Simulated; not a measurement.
Consider MgSe (P6_3mc), space group P6_3mc.

It takes space group P6_3mc (No. 186, hexagonal). The conventional cell has a = 4.175 Å, b = 4.175 Å, c = 6.716 Å, α = 90.00°, β = 90.00°, γ = 120.00°. Nearest to Mg lie 4 Se at 2.54 to 2.55 Å. Se has 4 Mg at 2.54 to 2.55 Å nearest. Farther neighbours and most contacts between anions are not listed.

```
Mg Se
1.0
     4.17471    0.00000    0.00000
    -2.08736    3.61541    0.00000
     0.00000    0.00000    6.71645
Mg Se
2 2
Cartesian
  2.0874 1.2051 3.3429
  0.0000 2.4103 6.7012
  2.0874 1.2051 5.8922
  0.0000 2.4103 2.5339
```

Method: DFT LDA, scalar-relativistic, plane waves, norm-conserving pseudopotentials. Run with cutoff 1170.09 eV, 6×6×4 k-mesh, fixed occupations. With the field response the log warns that the k mesh is coarse for the force constants too, so the frequencies may not be converged.

Give the Born charge (rows field, columns displacement) at this level of theory.

Neutrality makes the Born charges add up to zero. The most electronegative element, Se, alone carries negative charge. Symmetry leaves 2 kinds of site among the 4 atoms, and equivalent atoms share their principal values. Mean Born charge (rows field, columns displacement): Mg1 1.89, Se3 -1.89 e.

Born charge (rows field, columns displacement) (e), principal values of the symmetric part by kind of site:

```csv
atom,atoms with these values,low,middle,high,mean
Mg1,2,1.86,1.86,1.94,1.89
Se3,2,-1.94,-1.86,-1.86,-1.89
```

In full for Se3:

```
-1.86  0.00  0.00
 0.00 -1.86  0.00
 0.00  0.00 -1.94
```

Measured cost: 30 min on 4 threads of Arm Neoverse N1, shared host (DFPT phonons and Raman tensors, LDA, MgSe, 4 atoms, k-mesh 6×6×4, cutoff 1170.1 eV).

[Logs are printed without paths, hosts, clocks, repeated set-up lines and the standing remarks that a program may print on its own settings, such as how far it seeks lower states.]

[Hosts, paths, dates, database ids (printed as entryN), source tags and the programs' standing remarks are cut or masked in the printed files.]
